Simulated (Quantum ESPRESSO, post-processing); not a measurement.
# Pt(100) under a row of overlayers, part 12 of 12

Which overlayers raise and which lower the work function of Pt(100), and does electronegativity predict it?

Quantum ESPRESSO 7.5; plane-wave DFT, PBE, GBRV ultrasoft pseudopotentials.

So far. Step 18 (Projections on atomic orbitals, Au overlayer): The atomic orbitals miss 0.1 % of the occupied states; for empty states the projections can miss much more. Step 19 (Relaxation with pw.x, Pd overlayer): The relaxation lowers the energy by 24 meV an atom. On the free atoms the largest force ends at 0.006 eV/Å.

**20. Self-consistent run, Pd overlayer**

Input file Pd.esm.in:

```
&control
  prefix = 'Pd.esm'
  outdir = './out'
  pseudo_dir = './pseudo'
  calculation = 'scf'
  tprnfor = .true.
/
&system
  ibrav = 0
  nat = 6
  ntyp = 2
  ecutwfc = 40
  ecutrho = 200
  occupations = 'smearing'
  smearing = 'mv'
  degauss = 0.02
  assume_isolated = 'esm'
  esm_bc = 'bc1'
/
&electrons
  conv_thr = 1e-07
  mixing_beta = 0.4
  electron_maxstep = 120
  mixing_mode = 'local-TF'
/
ATOMIC_SPECIES
  Pt  195.0840  pt_pbe_v1.4.uspp.F.UPF
  Pd  106.4200  pd_pbe_v1.4.uspp.F.UPF
CELL_PARAMETERS angstrom
  2.77185858225127 0.00000000000000 0.00000000000000
  0.00000000000000 2.77185858225127 0.00000000000000
  0.00000000000000 0.00000000000000 26.84000000000000
ATOMIC_POSITIONS crystal
  Pt  0.000000000000 0.000000000000 -0.195236106200
  Pt  0.500000000000 0.500000000000 -0.122210770900
  Pt  0.000000000000 0.000000000000 -0.049185435600
  Pt  0.500000000000 0.500000000000 0.026008685000
  Pt  0.000000000000 0.000000000000 0.100863095800
  Pd  0.000000000000 0.000000000000 0.195236106200
K_POINTS automatic
  10 10 1 0 0 0
```

Command:

```sh
> OMP_NUM_THREADS=1 mpirun -n 4 pw.x -nk 4 -in Pd.esm.in > Pd.esm.out
```

Output:

```text
[banner, memory and clock lines left out]
Program PWSCF v.7.5 starts
[citation notice left out]

[...]
Message from routine setup:
[...]
bravais-lattice index     =            0
     lattice parameter (alat)  =       5.2381  a.u.
     unit-cell volume          =    1391.6219 (a.u.)^3
     number of atoms/cell      =            6
     number of atomic types    =            2
     number of electrons       =        96.00
     number of Kohn-Sham states=           58
     kinetic-energy cutoff     =      40.0000  Ry
     charge density cutoff     =     200.0000  Ry
     scf convergence threshold =      1.0E-07
     mixing beta               =       0.4000
     number of iterations used =            8  local-TF  mixing
     Exchange-correlation=  SLA  PW   PBX  PBC
                           (   1   4   3   4   0   0   0)

     Effective Screening Medium Method
     Boundary Conditions: Vacuum-Slab-Vacuum
     total charge in unit cell        =   0.0000
     grid points for fit at edges     =        4

[...]
PseudoPot. # 1 for Pt read from file:
     ./pseudo/pt_pbe_v1.4.uspp.F.UPF
     Pseudo is Ultrasoft + core correction, Zval = 16.0
     Generated by new atomic code, or converted to UPF format
     Using radial grid of  985 points,  6 beta functions with:
                l(1) =   0
                l(2) =   0
                l(3) =   1
                l(4) =   1
                l(5) =   2
                l(6) =   2
     Q(r) pseudized with  8 coefficients,  rinner =    1.300   1.300   1.300
                                                       1.300   1.300

     PseudoPot. # 2 for Pd read from file:
     ./pseudo/pd_pbe_v1.4.uspp.F.UPF
     Pseudo is Ultrasoft + core correction, Zval = 16.0
     Generated by new atomic code, or converted to UPF format
     Using radial grid of  887 points,  6 beta functions with:
                l(1) =   0
                l(2) =   0
                l(3) =   1
                l(4) =   1
                l(5) =   2
                l(6) =   2
     Q(r) pseudized with  8 coefficients,  rinner =    1.130   1.130   1.130
                                                       1.130   1.130

     atomic species   valence    mass     pseudopotential
     Pt               16.00   195.08400     Pt( 1.00)
     Pd               16.00   106.42000     Pd( 1.00)

      8 Sym. Ops. (no inversion) found

[...]
number of k points=    21  Marzari-Vanderbilt smearing, width (Ry)=  0.0200
[...]
Dense  grid:    66601 G-vectors     FFT dimensions: (  24,  24, 240)

     Smooth grid:    47617 G-vectors     FFT dimensions: (  24,  24, 216)

     Initial potential from superposition of free atoms

     starting charge      92.9999, renormalised to      96.0000

     negative rho (up, down):  1.044E+00 0.000E+00
     Starting wfcs are   72 randomized atomic wfcs

     per-process dynamical memory:    81.4 Mb

     Self-consistent Calculation

     iteration #  1     ecut=    40.00 Ry     beta= 0.40
     Davidson diagonalization with overlap
     c_bands:  1 eigenvalues not converged
     c_bands:  1 eigenvalues not converged
     ethr =  1.00E-02,  avg # of iterations =  7.9

     negative rho (up, down):  9.949E-01 0.000E+00

     total energy              =   -1252.29252451 Ry
     estimated scf accuracy    <      10.41547954 Ry

     iteration #  2     ecut=    40.00 Ry     beta= 0.40
[...]
negative rho (up, down):  9.698E-01 0.000E+00

[...]
total energy              =   -1251.77805054 Ry
     estimated scf accuracy    <       2.92043806 Ry

     iteration #  3     ecut=    40.00 Ry     beta= 0.40
[...]
negative rho (up, down):  9.660E-01 0.000E+00

[...]
total energy              =   -1251.77793033 Ry
     estimated scf accuracy    <       1.39489209 Ry

     iteration #  4     ecut=    40.00 Ry     beta= 0.40
[...]
negative rho (up, down):  9.790E-01 0.000E+00

[...]
total energy              =   -1251.77526669 Ry
     estimated scf accuracy    <       0.19924235 Ry

     iteration #  5     ecut=    40.00 Ry     beta= 0.40
[...]
c_bands:  2 eigenvalues not converged
     c_bands:  1 eigenvalues not converged
     c_bands:  1 eigenvalues not converged
     c_bands:  4 eigenvalues not converged
[...]
negative rho (up, down):  9.934E-01 0.000E+00

[...]
total energy              =   -1251.98095406 Ry
     estimated scf accuracy    <       0.14018255 Ry

     iteration #  6     ecut=    40.00 Ry     beta= 0.40
[...]
c_bands:  2 eigenvalues not converged
[...]
negative rho (up, down):  1.018E+00 0.000E+00

[...]
total energy              =   -1251.99457395 Ry
     estimated scf accuracy    <       0.02063335 Ry

[...]
iteration # 35     ecut=    40.00 Ry     beta= 0.40
[...]
negative rho (up, down):  9.765E-01 0.000E+00

[...]
total energy              =   -1252.01927177 Ry
     estimated scf accuracy    <       0.00000016 Ry

     iteration # 36     ecut=    40.00 Ry     beta= 0.40
[...]
negative rho (up, down):  9.765E-01 0.000E+00

[...]
total energy              =   -1252.01927149 Ry
     estimated scf accuracy    <       0.00000024 Ry

     iteration # 37     ecut=    40.00 Ry     beta= 0.40
[...]
negative rho (up, down):  9.765E-01 0.000E+00

[...]
total energy              =   -1252.01927339 Ry
     estimated scf accuracy    <       0.00000011 Ry

     iteration # 38     ecut=    40.00 Ry     beta= 0.40
[...]
negative rho (up, down):  9.765E-01 0.000E+00

[...]
End of self-consistent calculation

          k = 0.0000 0.0000 0.0000 (  6007 PWs)   bands (ev):

   -58.0710 -57.9071 -57.8278 -57.8278 -57.7843 -57.7523 -57.7523 -57.6954
   -57.6954 -57.6265 -57.4308 -57.4308 -57.1563 -57.1563 -57.0737 -54.5775
   -54.3337 -54.3337 -14.7581 -13.5425 -12.1729 -11.6893 -11.4267 -11.3969
   -10.8501 -10.1061  -9.4261  -9.2556  -9.0191  -8.8225  -8.5339  -8.5339
    -8.4888  -7.8122  -7.8122  -7.5713  -7.3168  -6.8664  -6.8633  -6.8633
    -6.5061  -6.1044  -6.0840  -6.0840  -5.8866  -5.6248  -5.4045  -5.4045
    -5.2624  -5.1627  -5.0142  -4.8272  -4.8272  -4.4097  -3.4669  -0.9193
    -0.0087   0.6703

          k = 0.0000 0.1000 0.0000 (  5981 PWs)   bands (ev):

   -58.0644 -57.9188 -57.8392 -57.8231 -57.8080 -57.7538 -57.7504 -57.7205
   -57.6953 -57.6252 -57.4530 -57.4294 -57.1795 -57.1546 -57.0717 -54.5758
   -54.3529 -54.3322 -14.5013 -13.3180 -11.9805 -11.5027 -11.2543 -11.2038
   -10.6886  -9.9868  -9.3533  -9.2061  -8.8995  -8.7472  -8.6061  -8.4729
    -8.3461  -8.0600  -7.8486  -7.8108  -7.3760  -7.0664  -6.8915  -6.7379
    -6.5816  -6.4937  -6.3148  -6.0306  -5.9372  -5.8241  -5.6455  -5.4357
    -5.2980  -5.2679  -5.1026  -4.7939  -4.7565  -3.7760  -2.4178  -0.7166
     0.1825   0.8840

[...]
the Fermi energy is    -5.0956 ev

!    total energy              =   -1252.01927502 Ry
     estimated scf accuracy    <       0.00000006 Ry
     smearing contrib. (-TS)   =      -0.00047273 Ry
     internal energy E=F+TS    =   -1252.01880229 Ry

     The total energy is F=E-TS. E is the sum of the following terms:
     one-electron contribution =   32533.03443466 Ry
     hartree contribution      =  -16274.27447691 Ry
     xc contribution           =    -315.65301609 Ry
     ewald contribution        =  -17195.12574395 Ry

     convergence has been achieved in  38 iterations

     negative rho (up, down):  9.765E-01 0.000E+00

     Forces acting on atoms (cartesian axes, Ry/au):

     atom    1 type  1   force =     0.00000000    0.00000000   -0.00376584
     atom    2 type  1   force =     0.00000000    0.00000000   -0.00971781
     atom    3 type  1   force =     0.00000000    0.00000000    0.01438273
     atom    4 type  1   force =     0.00000000    0.00000000   -0.00004438
     atom    5 type  1   force =     0.00000000    0.00000000   -0.00020323
     atom    6 type  2   force =     0.00000000    0.00000000   -0.00007277

     Total force =     0.017763     Total SCF correction =     0.002138
     SCF correction compared to forces is large: reduce conv_thr to get better values

[...]
```

Wall time 3 min (4 MPI ranks of Arm Neoverse V2, shared host); peak memory 0.58 GiB; 12 min of CPU time.

Read from the output:

* free energy: -17034.5900 eV
* Fermi energy: -5.096 eV
* vacuum line at the lower end of the cell, over the Fermi level: 5.684 eV
* vacuum line at the upper end of the cell, over the Fermi level: 4.507 eV

The potential energy, planar mean oscillates, so the rows of the table below give means over windows of 2.02 Å about each position, cut where the curve ends. Its maxima inside the range that stand out by 2 % of the span (Å: eV): -4.2: -2.33, -2.4: -2.75, -0.3: -1.98, 1.7: -2.05, 4.0: 2.75. Its minima: -5.3: -20.9, -3.2: -21.3, -1.3: -21.3, 0.7: -21.3, 2.7: -21.1, 5.3: -9.38.

Electrostatic potential energy of an electron; zero at the Fermi level. Potential energy, planar mean against z; means over each step:

| z (Å) | potential energy, planar mean (eV) |
| --- | --- |
| -12.41 | 5.68 |
| -10.39 | 5.68 |
| -8.37 | 5.65 |
| -6.35 | -1.79 |
| -4.33 | -12.4 |
| -2.31 | -12.7 |
| -0.29 | -11.9 |
| 1.73 | -11.9 |
| 3.75 | -4.83 |
| 5.77 | -3.48 |
| 7.79 | 4.38 |
| 9.81 | 4.51 |
| 11.83 | 4.51 |

The covered face stands at 4.51 eV against 5.70 eV when clean.

Inside the slab this potential holds the local part of the pseudopotentials, which can be repulsive at the nuclei; only its value in the vacuum has a meaning of its own.

**21. Projections on atomic orbitals, Pd overlayer**

Input file Pd.pdos.in:

```
&projwfc
  prefix = 'Pd.esm'
  outdir = './out'
  filpdos = 'Pd.pdos'
  Emin = -13.096
  Emax = -1.096
  DeltaE = 0.1
  ngauss = 0
  degauss = 0.01
/
```

Command:

```sh
> OMP_NUM_THREADS=1 mpirun -n 4 projwfc.x -in Pd.pdos.in > Pd.pdos.out
```

Output:

```text
[banner, memory and clock lines left out]
Program PROJWFC v.7.5 starts

          URL

     ./out/Pd.esm.save/

     IMPORTANT: XC functional enforced from input :
     Exchange-correlation= PBE
                           (   1   4   3   4   0   0   0)
     Any further DFT definition will be discarded
     Please, verify this is what you really want

     negative rho (up, down):  9.765E-01 0.000E+00

     Gaussian broadening (read from input): ngauss,degauss=   0    0.010000

     Calling projwave ....
     one sub-group per band group will be used

     linear algebra parallelized on   4 procs

  Problem Sizes
  natomwfc =           72
  nx       =           36
  nbnd     =           58
  nkstot   =           21
  npwx     =         1588
  nkb      =          108

     Atomic states used for projection
     (read from pseudopotential files):

     state #   1: atom   1 (Pt ), wfc  1 (l=1 m= 1)
     state #   2: atom   1 (Pt ), wfc  1 (l=1 m= 2)
     state #   3: atom   1 (Pt ), wfc  1 (l=1 m= 3)
     state #   4: atom   1 (Pt ), wfc  2 (l=2 m= 1)
     state #   5: atom   1 (Pt ), wfc  2 (l=2 m= 2)
     state #   6: atom   1 (Pt ), wfc  2 (l=2 m= 3)
     state #   7: atom   1 (Pt ), wfc  2 (l=2 m= 4)
     state #   8: atom   1 (Pt ), wfc  2 (l=2 m= 5)
     state #   9: atom   1 (Pt ), wfc  3 (l=0 m= 1)
     state #  10: atom   1 (Pt ), wfc  4 (l=1 m= 1)
     state #  11: atom   1 (Pt ), wfc  4 (l=1 m= 2)
     state #  12: atom   1 (Pt ), wfc  4 (l=1 m= 3)
     state #  13: atom   2 (Pt ), wfc  1 (l=1 m= 1)
     state #  14: atom   2 (Pt ), wfc  1 (l=1 m= 2)
     state #  15: atom   2 (Pt ), wfc  1 (l=1 m= 3)
     state #  16: atom   2 (Pt ), wfc  2 (l=2 m= 1)
     state #  17: atom   2 (Pt ), wfc  2 (l=2 m= 2)
     state #  18: atom   2 (Pt ), wfc  2 (l=2 m= 3)
     state #  19: atom   2 (Pt ), wfc  2 (l=2 m= 4)
     state #  20: atom   2 (Pt ), wfc  2 (l=2 m= 5)
     state #  21: atom   2 (Pt ), wfc  3 (l=0 m= 1)
     state #  22: atom   2 (Pt ), wfc  4 (l=1 m= 1)
     state #  23: atom   2 (Pt ), wfc  4 (l=1 m= 2)
     state #  24: atom   2 (Pt ), wfc  4 (l=1 m= 3)
     state #  25: atom   3 (Pt ), wfc  1 (l=1 m= 1)
     state #  26: atom   3 (Pt ), wfc  1 (l=1 m= 2)
     state #  27: atom   3 (Pt ), wfc  1 (l=1 m= 3)
     state #  28: atom   3 (Pt ), wfc  2 (l=2 m= 1)
     state #  29: atom   3 (Pt ), wfc  2 (l=2 m= 2)
     state #  30: atom   3 (Pt ), wfc  2 (l=2 m= 3)
     state #  31: atom   3 (Pt ), wfc  2 (l=2 m= 4)
     state #  32: atom   3 (Pt ), wfc  2 (l=2 m= 5)
     state #  33: atom   3 (Pt ), wfc  3 (l=0 m= 1)
     state #  34: atom   3 (Pt ), wfc  4 (l=1 m= 1)
     state #  35: atom   3 (Pt ), wfc  4 (l=1 m= 2)
     state #  36: atom   3 (Pt ), wfc  4 (l=1 m= 3)
     state #  37: atom   4 (Pt ), wfc  1 (l=1 m= 1)
     state #  38: atom   4 (Pt ), wfc  1 (l=1 m= 2)
     state #  39: atom   4 (Pt ), wfc  1 (l=1 m= 3)
     state #  40: atom   4 (Pt ), wfc  2 (l=2 m= 1)
     state #  41: atom   4 (Pt ), wfc  2 (l=2 m= 2)
     state #  42: atom   4 (Pt ), wfc  2 (l=2 m= 3)
     state #  43: atom   4 (Pt ), wfc  2 (l=2 m= 4)
     state #  44: atom   4 (Pt ), wfc  2 (l=2 m= 5)
     state #  45: atom   4 (Pt ), wfc  3 (l=0 m= 1)
     state #  46: atom   4 (Pt ), wfc  4 (l=1 m= 1)
     state #  47: atom   4 (Pt ), wfc  4 (l=1 m= 2)
     state #  48: atom   4 (Pt ), wfc  4 (l=1 m= 3)
     state #  49: atom   5 (Pt ), wfc  1 (l=1 m= 1)
     state #  50: atom   5 (Pt ), wfc  1 (l=1 m= 2)
     state #  51: atom   5 (Pt ), wfc  1 (l=1 m= 3)
     state #  52: atom   5 (Pt ), wfc  2 (l=2 m= 1)
     state #  53: atom   5 (Pt ), wfc  2 (l=2 m= 2)
     state #  54: atom   5 (Pt ), wfc  2 (l=2 m= 3)
     state #  55: atom   5 (Pt ), wfc  2 (l=2 m= 4)
     state #  56: atom   5 (Pt ), wfc  2 (l=2 m= 5)
     state #  57: atom   5 (Pt ), wfc  3 (l=0 m= 1)
     state #  58: atom   5 (Pt ), wfc  4 (l=1 m= 1)
     state #  59: atom   5 (Pt ), wfc  4 (l=1 m= 2)
     state #  60: atom   5 (Pt ), wfc  4 (l=1 m= 3)
     state #  61: atom   6 (Pd ), wfc  1 (l=1 m= 1)
     state #  62: atom   6 (Pd ), wfc  1 (l=1 m= 2)
     state #  63: atom   6 (Pd ), wfc  1 (l=1 m= 3)
     state #  64: atom   6 (Pd ), wfc  2 (l=2 m= 1)
     state #  65: atom   6 (Pd ), wfc  2 (l=2 m= 2)
     state #  66: atom   6 (Pd ), wfc  2 (l=2 m= 3)
     state #  67: atom   6 (Pd ), wfc  2 (l=2 m= 4)
     state #  68: atom   6 (Pd ), wfc  2 (l=2 m= 5)
     state #  69: atom   6 (Pd ), wfc  3 (l=0 m= 1)
     state #  70: atom   6 (Pd ), wfc  4 (l=1 m= 1)
     state #  71: atom   6 (Pd ), wfc  4 (l=1 m= 2)
     state #  72: atom   6 (Pd ), wfc  4 (l=1 m= 3)

[... projections of each state ...]
Lowdin Charges:

     Atom #   1: total charge =  15.9693, s =  0.4478,
     Atom #   1: total charge =  15.9693, p =  6.7822, pz=  2.1815, px=  2.3003, py=  2.3003,
     Atom #   1: total charge =  15.9693, d =  8.7393, dz2=  1.8397, dxz=  1.7540, dyz=  1.7540, dx2-y2=  1.5829, dxy=  1.8088,
     Atom #   2: total charge =  16.0109, s =  0.3536,
     Atom #   2: total charge =  16.0109, p =  7.0261, pz=  2.3608, px=  2.3327, py=  2.3327,
     Atom #   2: total charge =  16.0109, d =  8.6312, dz2=  1.8304, dxz=  1.6470, dyz=  1.6470, dx2-y2=  1.6705, dxy=  1.8363,
     Atom #   3: total charge =  15.9857, s =  0.3498,
     Atom #   3: total charge =  15.9857, p =  6.9944, pz=  2.3361, px=  2.3292, py=  2.3292,
     Atom #   3: total charge =  15.9857, d =  8.6414, dz2=  1.8101, dxz=  1.6659, dyz=  1.6659, dx2-y2=  1.6817, dxy=  1.8177,
     Atom #   4: total charge =  16.0062, s =  0.3535,
     Atom #   4: total charge =  16.0062, p =  7.0012, pz=  2.3394, px=  2.3309, py=  2.3309,
     Atom #   4: total charge =  16.0062, d =  8.6516, dz2=  1.8090, dxz=  1.6856, dyz=  1.6856, dx2-y2=  1.6623, dxy=  1.8091,
     Atom #   5: total charge =  15.9722, s =  0.4093,
     Atom #   5: total charge =  15.9722, p =  6.9148, pz=  2.3085, px=  2.3031, py=  2.3031,
     Atom #   5: total charge =  15.9722, d =  8.6482, dz2=  1.6244, dxz=  1.7713, dyz=  1.7713, dx2-y2=  1.5942, dxy=  1.8869,
     Atom #   6: total charge =  16.0003, s =  0.3563,
     Atom #   6: total charge =  16.0003, p =  6.5466, pz=  2.1101, px=  2.2182, py=  2.2182,
     Atom #   6: total charge =  16.0003, d =  9.0974, dz2=  1.6598, dxz=  1.9056, dyz=  1.9056, dx2-y2=  1.6805, dxy=  1.9459,
     Spilling Parameter:   0.0006

Note: The following floating-point exceptions are signalling: IEEE_DIVIDE_BY_ZERO IEEE_UNDERFLOW_FLAG
Note: The following floating-point exceptions are signalling: IEEE_DIVIDE_BY_ZERO IEEE_UNDERFLOW_FLAG
Note: The following floating-point exceptions are signalling: IEEE_DIVIDE_BY_ZERO IEEE_UNDERFLOW_FLAG
Note: The following floating-point exceptions are signalling: IEEE_DIVIDE_BY_ZERO IEEE_UNDERFLOW_FLAG
```

The job ended after 1.7 s (4 MPI ranks; peak memory 0.09 GiB; 6.6 s of CPU time).

Projected DOS an atom over height of the atomic layer and energy from the Fermi level. Columns are the atomic layers from the bottom up.

Values in states/eV, 22 rows by 6 columns, each cell a mean:
```
0.27 0.17 0.18 0.23 0.26 0.44
0.36 0.23 0.22 0.24 0.31 0.41
0.86 0.72 0.70 0.72 0.84 0.73
1.67 1.77 1.80 1.61 1.73 1.47
1.92 1.58 1.36 1.48 1.57 1.91
2.28 1.27 0.93 1.12 1.36 2.81
2.16 1.21 1.37 1.50 1.90 3.82
2.22 1.17 1.56 1.22 1.26 2.48
1.72 0.95 1.15 1.07 1.08 2.45
2.21 1.22 0.99 1.83 1.98 2.96
1.42 1.37 1.39 1.74 2.02 2.96
1.74 2.12 2.45 1.84 1.93 1.43
1.14 1.38 1.86 1.27 1.99 0.62
1.24 1.45 1.64 1.30 2.09 0.33
0.92 1.32 0.99 1.25 1.26 0.11
0.82 1.51 0.92 1.46 1.12 0.07
0.84 1.82 1.17 1.77 0.99 0.08
0.62 1.60 1.68 1.40 0.68 0.05
0.28 0.88 1.03 0.78 0.32 0.03
0.20 0.62 0.75 0.53 0.20 0.02
0.10 0.20 0.23 0.20 0.11 0.01
0.08 0.16 0.20 0.16 0.08 0.01
```
Columns: height of the atomic layer (Å) from -5.24 to 5.24 (not evenly spaced); rows upwards: energy from the Fermi level (eV) from -8.00 to 1.50.

The atomic orbitals miss 0.1 % of the occupied states; for empty states the projections can miss much more.

**22. The series side by side**

Against the clean face, with Pauling's electronegativity for orientation:

```
overlayer  electronegativity  height over the top plane (Å)  change of work function (eV)
       Cu                1.9                           2.45                         -1.44
       Ag               1.93                           2.69                         -1.28
       Au               2.54                           2.69                         -0.78
       Pd                2.2                           2.53                         -1.20
```

All levels:

```
level  covered face (eV)  bare face (eV)  CPU time (s)
clean              5.705           5.705         378.4
   Cu              4.264           5.672         491.6
   Ag              4.424           5.675         523.9
   Au              4.929           5.665         472.2
   Pd              4.507           5.684         722.3
```

**23. By hand**

Under Cu the faces differ by -1.41 eV. By the Helmholtz relation p = −Δφ A/180.95 = +0.0598 e Å a cell, or +0.29 D.

**24. Summary of results**

```yaml
work_function_of_the_clean_face: 5.70 eV
change_under_cu: -1.44 eV
change_under_ag: -1.28 eV
change_under_au: -0.78 eV
change_under_pd: -1.20 eV
```

**Reading.** On a clean face of 5.70 eV the changes run from -1.44 eV (Cu) to -0.78 eV (Au) (PBE, GBRV ultrasoft). The changes follow electronegativity: the more electronegative the overlayer, the higher the work function. The bare face moves by 0.04 eV over the row; it should not move at all, so the changes above are uncertain by about as much. Full 1×1 monolayers on one site are model structures; at this coverage neighbours depolarise each other, and real layers may take other sites or reconstruct. The upper layers were relaxed under PBE at the tabulated lattice constant. Spin-orbit coupling is left out; depending on the atoms that carry the levels of interest, it can split and shift them by tenths of an eV to an eV or more.

Calculation against experiment:

| quantity | measured | PBE, GBRV ultrasoft, clean |
| --- | --- | --- |
| work function (clean (100) face, which reconstructs) (eV) | 5.7 | 5.70 (+0.00 eV) |

Measured values from arxiv:1902.07811 (2019).

Verdict: The work function is off by +0.00 eV: good agreement. The grades are ours: good and fair within 3 and 7 % for the work function. Other measurements of the same face can differ from the value quoted by 0.1 to 0.2 eV.

[Logs are printed without paths, hosts, clocks, repeated set-up lines and the standing remarks that a program may print on its own settings, such as how far it seeks lower states.]

[Hosts, paths, dates, database ids (printed as entryN), source tags and the programs' standing remarks are cut or masked in the printed files.]

[Maps of the electrostatic potential energy from the unnamed code leave out the sawtooth potential of an applied field or a dipole correction, so their vacuum need not be flat; planar profiles and work functions include it.]
